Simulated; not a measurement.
# KCo2Se2: which magnetic order is lowest

A self-consistent run ends on one state, which hangs on the start. Several orders of KCo2Se2 are therefore started and their energies compared.

Main program and level: unnamed code; PBE with U = 3.5 eV on Co d; plane-wave spin-polarised DFT, collinear, PAW, self-consistent single point; PAW set soft_1.

## Step 1: Set-up

The structure is tetragonal, space group I4/mmm (No. 139). The conventional cell has a = 3.898 Å, b = 3.898 Å, c = 13.341 Å, α = 90.00°, β = 90.00°, γ = 90.00°. K has 8 Se at 3.41 Å nearest. Co has 4 Se at 2.35 Å nearest. Se has 4 Co at 2.35 Å and 4 K at 3.41 Å nearest. Farther neighbours and most contacts between anions are not listed.

## Step 2: Run 1 (ferro ++)

All moments start parallel, the simplest order.

The input, input.yaml:

```yaml
crystal:
  lattice:
    - [-1.948806, 1.948806, 6.67027]
    - [1.948806, -1.948806, 6.67027]
    - [1.948806, 1.948806, -6.67027]
  atoms:
    - { symbol: K, position: [0.0, 0.0, 0.0] }
    - { symbol: Co, position: [0.25, 0.75, 0.5], spin: 3.0 }
    - { symbol: Co, position: [0.75, 0.25, 0.5], spin: 3.0 }
    - { symbol: Se, position: [0.349074, 0.349074, 0.0] }
    - { symbol: Se, position: [0.650926, 0.650926, 0.0] }
magnetization:
  spin_polarized: true
kpoints:
  mp_grid: { grid: [8, 8, 8] }
hamiltonian:
  xc: pbe
  hubbard:
    sites: [{ species: Co, l: d, u_eff: 3.5 }]
    projectors: ortho-atomic
  pseudopotentials: { kind: paw, paw: { folder: soft_1 } }
scf:
  occupations: { method: fermi_dirac, width: 0.05 }
checkpoint:
  write: ground.run
  compress: false
  write_wavefunctions: false
  write_every: 100000
output:
  write_density: true
  write_potential: true
  elf: true
  volumetric_format: npy
```

Started as:

```bash
dft run input.yaml --threads 4 --pin off --max-ram 8192MiB --backend cpu --events-out ev --progress --plain --runs-dir out
```

Numbers of over 12 decimals in the logs are rounded to 6 here.

The log of the run:

```text
basis.fft_grid_basis auto: the FFT boxes are laid along the combinations [[1, -1, 0], [0, 1, 0], [1, 0, 1]] of the cell's own vectors, 5.512, 7.217 and 3.898 Å long. The dense box has 40×50×27 points. Along the cell's own vectors, as sized, it would have 50×50×50, 2.31 times as many. Of the 16 symmetry operations that the crystal satisfies within crystal.symmetry.tolerance (time reversal apart; of a slab, those that  [...]
Engine: dft, aarch64-unknown-linux-gnu
Pseudopotentials: kind: paw
Pseudopotential: K, paw, valence charge 9, recommended cutoff 420 eV (normal), soft_1/K.paw
Pseudopotential: Co, paw, valence charge 17, recommended cutoff 420 eV (normal), soft_1/Co.paw
Pseudopotential: Se, paw, valence charge 16, recommended cutoff 420 eV (normal), soft_1/Se.paw
Functional definition: PBE
  parameter kappa = 0.804
  parameter beta = 0.066725
  exchange = pbe_x(kappa = kappa, mu = beta*pi^2/3)
  correlation = pbe_c(beta = beta)
Crystal: 5 atoms, lattice volume = 101.331 Å³
Basis set: ecut = 420 eV, 1971 PW (Γ), FFT grids on a1−a2, a2, a1+a3
Bands: 49, of which v1, the nominal top of the filled ones, is band 38 counted from 1 (37 counted from 0)
Symmetry: 16 space group operations
Space group: I4/mmm (ITA 139), of the structure as read, at distance tolerance 4.7e-5 Å
Magnetic group: BNS 139.531 (UNI 1191), of the structure as read, at distance tolerance 4.7e-5 Å
k-points: 59 of 512
Non-local potential: K, projectors of the file, l = 0: 3, l = 1: 2, l = 2: 2
Non-local potential: Co, projectors of the file, l = 0: 3, l = 1: 2, l = 2: 3, l = 3: 1
Non-local potential: Se, projectors of the file, l = 0: 2, l = 1: 2, l = 2: 3, l = 3: 1
PAW form: soft (Blöchl's): semilocal exchange-correlation on the pseudo side does not see the compensation charge
PAW one-centre angular grid: K, 110 points (default); XC on 64 Gauss nodes
PAW one-centre angular grid: Co, 590 points (default); XC on 64 Gauss nodes
PAW one-centre angular grid: Se, 590 points (default); XC on 64 Gauss nodes
Initial density: superposition of atomic densities (chi_scale 0.1, normalization cell, long waves kept (reshape's long-wave potential 0.05 eV rms))
Starting moments: Σ|m| = 6 μB on 2 of 5 sites
Initial wavefunctions: pseudopotential atomic-orbital guess
Functional: x = pbe(κ = 0.804, μ = 0.219515), c = pbe(β = 0.066725)
SCF iter   1: F=—  HF=-22729.669868 eV  |F-HF|=—  |Δ(HF+E_count)|=         —  Δρ=2.08e-1 (↑3.39e-2 ↓2.08e-1)  dr2=4.60e1  dr2_m=9.45e0  M=2.630 μB ∫|m|=2.690 μB  β_m=0.30  ethr=3.10e-3  ⟨swp⟩=8.0  Hψ=23080  notcnv=0  defer=7
preconditioner: auto → Kerker (q_TF=auto, 2.595 Å⁻¹)  [metal: Δε(μ)=0.027 eV  Ē_g=11.522 eV  σ=0.050 eV  W_gap=0.13  n_scr=32 (ndim 8)  ℏωp=22.4 eV  f_vac=0.034  D(μ)=1.91/eV (n_scr^D=10)]
[...]
SCF 4 converged in 8 iterations: F = -22726.649463 eV  dr2 = 1.73e-9
[...]
spin=Collinear: Kerker preconditioning applied to the charge; magnetization (m = ρ↑ − ρ↓) channel mixes plain (no charge-response kernel on spin).
[...]
SCF 5 converged in 2 iterations: F = -22726.649463 eV  dr2 = 4.79e-10
Symmetry: 1 space group operations
k-points: 260 of 512 (time reversal used)
[...]
spin=Collinear: Kerker preconditioning applied to the charge; magnetization (m = ρ↑ − ρ↓) channel mixes plain (no charge-response kernel on spin).
[...]
SCF converged after 2 iterations
Stability not told: the lowest value that the SCF's own minimisation read on its close, 5.4e-2 (residual 3.7e-3), is positive but too near zero to vouch for directions that it does not look along: no lower mode is shown, and none is ruled out
Magnetization: 4.4750 μB (39.7375 up, 35.2625 down)
Absolute magnetization: 4.5207 μB (∫|ρ↑−ρ↓|, with the PAW one-centre terms)
Spin contamination: 0.0775 ħ² per cell (⟨S²⟩ above its minimum at these occupations)
Per-site moments (μB) at R_I (Å): [(0.019455, 1.407925), (1.946403, 0.971325), (1.963073, 0.971325), (0.077780, 0.971325), (0.077780, 0.971325)]
Free energy (F): -22726.649463 eV
Harris-Foulkes:  -22726.649463 eV  (|F-HF|=2.36e-10)
Internal energy: -22726.638162 eV  (E = F + TS)
E sigma→0 (E₀):  -22726.643813 eV
Entropy (-TS):   -0.011300 eV (-2.260 meV/atom)
Fermi energy:    9.882777 eV
--- Per-component energies (eV) ---
  E_band       = -1581.840341
  E_kinetic    = 1067.254209
  E_local      = -16080.278775  (includes V_loc(G=0)·N_el)
  E_nonlocal   = 191.929833
  E_hartree    = 7692.702524
  E_xc         = -490.562237
  E_vxc        = -584.169115  (∫ρ·V_xc dr)
  E_hubbard    = 2.293581  (on-site DFT+U / exact-exchange correction)
  E_vhub       = -22.646706  (the Hubbard potential's part of the band-sum identity)
  E_paw        = -8200.452610  (= ΣΔE_a)
  E_vpaw       = -1539.335145  (= ΣTr[D̂ρ^β])
  E_aug_tail   = -0.000731  (compensation charges beyond the density's cutoff)
  E_ewald      = -6909.523957
  E_smearing   = -0.011300  (= −TS)
  E_closure    = -0.000000  (closes the sum)
  Σ components = -22726.649463   (vs F -22726.649463, Δ=0.00e0)
--- Band table (eV; the first three rows and the last of 300) ---
  k-point 0 ↑: bands = [... 34 lower, 7.1065, 7.4419, 7.6136, 10.0908, 10.1683, 10.2524, 11.5429, 13.3158, ... 7 higher]
  k-point 1 ↑: bands = [... 34 lower, 6.9595, 7.2558, 7.7003, 9.4228, 9.6720, 10.0053, 12.6620, 14.0745, ... 7 higher]
  k-point 2 ↑: bands = [... 34 lower, 6.6087, 6.6118, 7.7869, 8.6746, 8.8589, 9.4602, 13.6453, 14.7271, ... 7 higher]
  k-point 149 ↓: bands = [... 34 lower, 9.3263, 10.4898, 11.5155, 12.1078, 12.3964, 13.2110, 13.3189, 13.4849, ... 7 higher]
Occupation matrices written to <dir>
Error: SIGTERM received: cancelled ahead of the end of the searches for a lower state and the checks behind the self-consistent cycle: the result that stood is reported, with what was made of it, and may lie above the state on which the run would have ended. A resume of <dir> goes on from the state saved last, or from a result that was left at `state.next`, and makes the searches and checks that nothing else bars: give the resume the same folder of runs
Name the folder of runs with --runs-dir
```

The job ended after 12 min (4 threads of Arm Neoverse V2, shared host; peak memory 6.2 GiB).

In the SCF lines HF is the Harris–Foulkes energy and dr2 the Hartree energy of the density residual, in eV; the loop may stop once dr2 is under the threshold and the program's other checks hold. Hψ counts applications of the Hamiltonian.

The run was cut off at its time limit.

The program's message: “Error: SIGTERM received: cancelled ahead of the end of the searches for a lower state and the checks behind the self-consistent cycle: the result that stood is reported, with what was made of it, and …”

## Step 3: Order 2, typed as antiferro +−

Opposed moments come next; the k mesh has the same density, so that energies compare.

input.yaml, as its differences from that of step 2:

```diff
@@ -8,3 +8,3 @@
     - { symbol: Co, position: [0.25, 0.75, 0.5], spin: 3.0 }
-    - { symbol: Co, position: [0.75, 0.25, 0.5], spin: 3.0 }
+    - { symbol: Co, position: [0.75, 0.25, 0.5], spin: -3.0 }
     - { symbol: Se, position: [0.349074, 0.349074, 0.0] }
@@ -28,6 +28 @@
   write_every: 100000
-output:
-  write_density: true
-  write_potential: true
-  elf: true
-  volumetric_format: npy
```

The log of the run:

```text
[...]
Crystal: 5 atoms, lattice volume = 101.331 Å³
Basis set: ecut = 420 eV, 1971 PW (Γ), FFT grids on a1+a3, a2+a3, a3
Bands: 49, of which v1, the nominal top of the filled ones, is band 38 counted from 1 (37 counted from 0)
Symmetry: 8 space group operations
[...]
k-points: 59 of 512 (time reversal used)
[...]
Starting moments: Σ|m| = 6 μB on 2 of 5 sites
Starting magnetic order: antiferromagnet; an inversion exchanges its spin sublattices: spin-degenerate at every k-point
[...]
SCF iter   1: F=—  HF=-22729.565856 eV  |F-HF|=—  |Δ(HF+E_count)|=         —  Δρ=1.55e-1 (↑1.55e-1 ↓1.55e-1)  dr2=4.96e1  dr2_m=1.02e1  M=0.000 μB ∫|m|=2.305 μB  β_m=0.30  ethr=3.10e-3  ⟨swp⟩=6.8  Hψ=22335  notcnv=0  defer=61
[...]
SCF iter  16: F=—  HF=-22726.553107 eV  |F-HF|=—  |Δ(HF+E_count)|=   1.62e-4  Δρ=1.23e-3 (↑3.64e-4 ↓1.23e-3)  dr2=1.81e-3  dr2_m=3.19e-4  M=0.005 μB ∫|m|=4.165 μB  β_m=0.30  ethr=5.43e-6  ⟨swp⟩=2.1  Hψ=7968  notcnv=0  defer=357
[...]
spin-set hold released at iteration 16 (site moments' squared step at or under half its running peak, from the soft ceiling on): the magnetisation degrees of freedom join the quasi-Newton model from the next iteration; the mixer history was flushed
SCF iter  17: F=—  HF=-22726.554152 eV  |F-HF|=—  |Δ(HF+E_count)|=   1.05e-3  Δρ=4.03e-4 (↑3.10e-4 ↓4.03e-4)  dr2=2.67e-4  dr2_m=6.62e-5  M=0.008 μB ∫|m|=4.170 μB  β_m=0.50  ethr=2.42e-6  ⟨swp⟩=1.9  Hψ=6008  notcnv=0  defer=357
[...]
SCF iter  30: F=-22726.555783 eV  HF=-22726.555783 eV  |F-HF|=2.57e-8  |Δ(HF+E_count)|=   3.47e-8  Δρ=4.18e-6 (↑4.18e-6 ↓1.95e-6)  dr2=3.02e-8  dr2_m=2.52e-9  M=-0.000 μB ∫|m|=4.180 μB  ethr=8.36e-12  ⟨swp⟩=1.3  Hψ=16481  notcnv=0
SCF 1 converged in 30 iterations: F = -22726.555783 eV  dr2 = 3.02e-8
[...]
Symmetry: 4 space group operations
k-points: 95 of 512 (time reversal used)
[...]
SCF iter   1: F=—  HF=-22726.555783 eV  |F-HF|=—  |Δ(HF+E_count)|=         —  Δρ=4.18e-6 (↑4.18e-6 ↓1.95e-6)  dr2=3.02e-8  dr2_m=2.53e-9  M=-0.000 μB ∫|m|=4.180 μB  ethr=4.02e-11  ⟨swp⟩=1.0  Hψ=39489  notcnv=0
[...]
spin=Collinear: Resta preconditioning applied to the charge; magnetization (m = ρ↑ − ρ↓) channel mixes plain (no charge-response kernel on spin).
SCF iter   2: F=—  HF=-22726.844668 eV  |F-HF|=—  |Δ(HF+E_count)|=   2.89e-1  Δρ=1.38e-3 (↑1.38e-3 ↓1.37e-3)  dr2=2.34e-3  dr2_m=1.10e-3  M=0.000 μB ∫|m|=4.166 μB  ethr=3.51e-6  ⟨swp⟩=2.0  Hψ=44558  notcnv=0
[...]
SCF iter   7: F=-22726.845299 eV  HF=-22726.845299 eV  |F-HF|=1.38e-8  |Δ(HF+E_count)|=  1.82e-11  Δρ=2.26e-6 (↑2.23e-6 ↓2.26e-6)  dr2=1.01e-8  dr2_m=2.99e-10  M=-0.000 μB ∫|m|=4.138 μB  ethr=1.35e-11  ⟨swp⟩=2.0  Hψ=29804  notcnv=0
SCF 2 converged in 7 iterations: F = -22726.845299 eV  dr2 = 1.01e-8
[...]
SCF iter   2: F=-22726.845299 eV  HF=-22726.845299 eV  |F-HF|=1.82e-9  |Δ(HF+E_count)|=   3.29e-9  Δρ=8.08e-7 (↑8.08e-7 ↓7.90e-7)  dr2=2.58e-9  dr2_m=3.14e-10  M=-0.000 μB ∫|m|=4.138 μB  ethr=1.34e-11  ⟨swp⟩=5.5  Hψ=27353  notcnv=0
SCF 3 converged in 2 iterations: F = -22726.845299 eV  dr2 = 2.58e-9
[...]
Symmetry: 2 space group operations
k-points: 150 of 512 (time reversal used)
[...]
SCF iter   4: F=-22726.845299 eV  HF=-22726.845299 eV  |F-HF|=1.78e-9  |Δ(HF+E_count)|=   7.68e-9  Δρ=7.47e-7 (↑7.46e-7 ↓7.47e-7)  dr2=2.43e-9  dr2_m=1.15e-10  M=0.000 μB ∫|m|=4.138 μB  ethr=1.33e-10  ⟨swp⟩=1.2  Hψ=30925  notcnv=0
an SCF along what the orbitals of the run's state read of its open shells (or to have them read: on a GPU, or by another smearing), with 6 of the crystal's symmetry operations given up (150 k-points in place of 59), reached no lower state that the run goes on to. This is no proof of a minimum
[...]
SCF iter   4: F=-22726.845299 eV  HF=-22726.845299 eV  |F-HF|=1.01e-9  |Δ(HF+E_count)|=   4.83e-8  Δρ=7.10e-7 (↑7.10e-7 ↓4.24e-7)  dr2=1.10e-9  dr2_m=3.33e-11  M=0.000 μB ∫|m|=4.138 μB  ethr=1.16e-10  ⟨swp⟩=1.0  Hψ=30600  notcnv=0
[...]
SCF converged after 2 iterations
[...]
Magnetization: -0.0000 μB (37.5000 up, 37.5000 down)
Absolute magnetization: 4.1360 μB (∫|ρ↑−ρ↓|, with the PAW one-centre terms)
[...]
Per-site moments (μB) at R_I (Å): [(-5.769789445448535e-8, 1.407925), (1.848988, 0.971325), (-1.848989, 0.971325), (0.029301, 0.971325), (-0.029302, 0.971325)]
Free energy (F): -22726.845299 eV
[...]
Internal energy: -22726.833423 eV  (E = F + TS)
E sigma→0 (E₀):  -22726.839361 eV
Entropy (-TS):   -0.011876 eV (-2.375 meV/atom)
Fermi energy:    10.026272 eV
[...]
--- Band table (eV; the first three rows and the last of 190) ---
  k-point 0 ↑: bands = [... 34 lower, 8.6079, 8.9596, 8.9616, 11.1873, 11.6440, 11.9529, 12.9286, 13.4026, ... 7 higher]
  k-point 1 ↑: bands = [... 34 lower, 8.2825, 8.8717, 8.9918, 10.5860, 12.0960, 12.3048, 12.9294, 14.2264, ... 7 higher]
  k-point 2 ↑: bands = [... 34 lower, 8.1605, 8.7807, 8.9498, 9.9064, 11.8885, 12.0514, 13.8001, 14.8930, ... 7 higher]
  k-point 94 ↓: bands = [... 34 lower, 8.4926, 8.6267, 8.9733, 11.0887, 11.2183, 12.9632, 13.2447, 13.2969, ... 7 higher]
Occupation matrices written to <dir>
```

Elapsed: 5.9 min, on 4 threads; peak memory 3.8 GiB.

Site moment by atom:

| atom | site moment (μB) |
| --- | --- |
| K1 | 0.00 |
| Co2 | 1.85 |
| Co3 | -1.85 |
| Se4 | 0.03 |
| Se5 | -0.03 |

The run ends antiferromagnetic, with moments up to 1.85 μB.

## Step 4: Start 3: antiferro q=(0,0,1/2) +−+−

Wavevectors q are in fractions of the reciprocal vectors of the first cell as typed.

The shells start from the occupation matrices of the lowest run so far, in the hope that the orders share one orbital state.

The cell is doubled to 10 atoms to hold this order.

The input, input.yaml:

```yaml
crystal:
  lattice:
    - [-1.948806, 1.948806, 6.67027]
    - [1.948806, -1.948806, 6.67027]
    - [3.897612, 3.897612, -13.34054]
  atoms:
    - { symbol: K, position: [0.0, 0.0, 0.0] }
    - { symbol: K, position: [0.0, 0.0, 0.5] }
    - { symbol: Co, position: [0.25, 0.75, 0.25], spin: 3.0 }
    - { symbol: Co, position: [0.25, 0.75, 0.75], spin: -3.0 }
    - { symbol: Co, position: [0.75, 0.25, 0.25], spin: 3.0 }
    - { symbol: Co, position: [0.75, 0.25, 0.75], spin: -3.0 }
    - { symbol: Se, position: [0.349074, 0.349074, 0.0] }
    - { symbol: Se, position: [0.349074, 0.349074, 0.5] }
    - { symbol: Se, position: [0.650926, 0.650926, 0.0] }
    - { symbol: Se, position: [0.650926, 0.650926, 0.5] }
magnetization:
  spin_polarized: true
kpoints:
  mp_grid: { grid: [8, 8, 4] }
hamiltonian:
  xc: pbe
  hubbard:
    occupation_matrices:
      a1_more:
        matrix:
          - [0.9812, 0.0, 0.0, -0.0036, 0.0]
          - [0.0, 0.9533, 0.0, 0.0, 0.0]
          - [0.0, 0.0, 0.9805, 0.0, 0.0]
          - [-0.0036, 0.0, 0.0, 0.9772, 0.0]
          - [0.0, 0.0, 0.0, 0.0, 0.9703]
      a1_less:
        matrix:
          - [0.8942, 0.0, 0.0, 0.2218, 0.0]
          - [0.0, 0.7387, 0.0, 0.0, 0.0]
          - [0.0, 0.0, 0.1338, 0.0, 0.0]
          - [0.2218, 0.0, 0.0, 0.2058, 0.0]
          - [0.0, 0.0, 0.0, 0.0, 0.9703]
      a2_more:
        matrix:
          - [0.9812, 0.0, 0.0, -0.0036, 0.0]
          - [0.0, 0.9533, 0.0, 0.0, 0.0]
          - [0.0, 0.0, 0.9805, 0.0, 0.0]
          - [-0.0036, 0.0, 0.0, 0.9772, 0.0]
          - [0.0, 0.0, 0.0, 0.0, 0.9703]
      a2_less:
        matrix:
          - [0.8942, 0.0, 0.0, 0.2218, 0.0]
          - [0.0, 0.7387, 0.0, 0.0, 0.0]
          - [0.0, 0.0, 0.1338, 0.0, 0.0]
          - [0.2218, 0.0, 0.0, 0.2058, 0.0]
          - [0.0, 0.0, 0.0, 0.0, 0.9703]
    sites:
      - { site: 2, l: d, u_eff: 3.5, starting_ns: [{ spin: up, occupation_matrix: a1_more }, { spin: down, occupation_matrix: a1_less }] }
      - { site: 3, l: d, u_eff: 3.5, starting_ns: [{ spin: up, occupation_matrix: a1_less }, { spin: down, occupation_matrix: a1_more }] }
      - { site: 4, l: d, u_eff: 3.5, starting_ns: [{ spin: up, occupation_matrix: a2_more }, { spin: down, occupation_matrix: a2_less }] }
      - { site: 5, l: d, u_eff: 3.5, starting_ns: [{ spin: up, occupation_matrix: a2_less }, { spin: down, occupation_matrix: a2_more }] }
    projectors: ortho-atomic
  pseudopotentials: { kind: paw, paw: { folder: soft_1 } }
scf:
  occupations: { method: fermi_dirac, width: 0.05 }
  lower_state_search: "off"
checkpoint:
  write: ground.run
  compress: false
  write_wavefunctions: false
  write_every: 100000
```

The log of the run:

```text
Warning: crystal.symmetry: narrowed to the stabiliser of the occupation matrices — unitary ops 8 → 4, anti-unitary 8 → 4; lowered by the specified shells (site 2, l: d), (site 3, l: d), (site 4, l: d), (site 5, l: d); largest admitted image defect 4.4e-16, smallest excluded 6.0e-1 — at a splitting's scale: the group the occupation matrices' own texture admits
[...]
--- Specified on-site occupations, and those of the state reported ---
  electrons in the specified blocks: 31.2212 specified, 31.2435 found
  site 3 (l=d) ↑: largest change of an orbital's occupation 0.3001; electrons 2.9428 specified, 2.9571 found; spectral distance 0.0262
[...]
site 2 (l=d) ↓: largest change of an orbital's occupation 0.3001; electrons 2.9428 specified, 2.9571 found; spectral distance 0.0262
[...]
Occupation matrices written to <dir>
[key lines of the parts left out:]
SCF converged after 31 iterations
Magnetization: 0.0000 μB (75.0000 up, 75.0000 down)
Free energy (F): -45453.750459 eV
Fermi energy:    10.024154 eV
```

Run time: 69 s. Hardware: 4 threads; peak memory 2.4 GiB; 4.5 min of CPU time.

Site moment by atom:

| atom | site moment (μB) |
| --- | --- |
| K1 | 0.00 |
| K2 | 0.00 |
| Co3 | 1.82 |
| Co4 | -1.82 |
| Co5 | 1.82 |
| Co6 | -1.82 |
| Se7 | 0.00 |
| Se8 | 0.00 |
| Se9 | 0.00 |
| Se10 | 0.00 |

The run ends antiferromagnetic, with moments up to 1.82 μB.

[end of part 1 of 2]

[Logs and program files are shortened in this print: banners, set-up blocks, solver, clock and traceback lines can be left out without a mark of their own.]

[Logs are printed without paths, hosts, clocks, repeated set-up lines and the standing remarks that a program may print on its own settings, such as how far it seeks lower states.]

[Hosts, paths, dates, database ids (printed as entryN), source tags and the programs' standing remarks are cut or masked in the printed files.]

[Where a cell is said to come from a database of computed structures, the database is the Materials Project.]
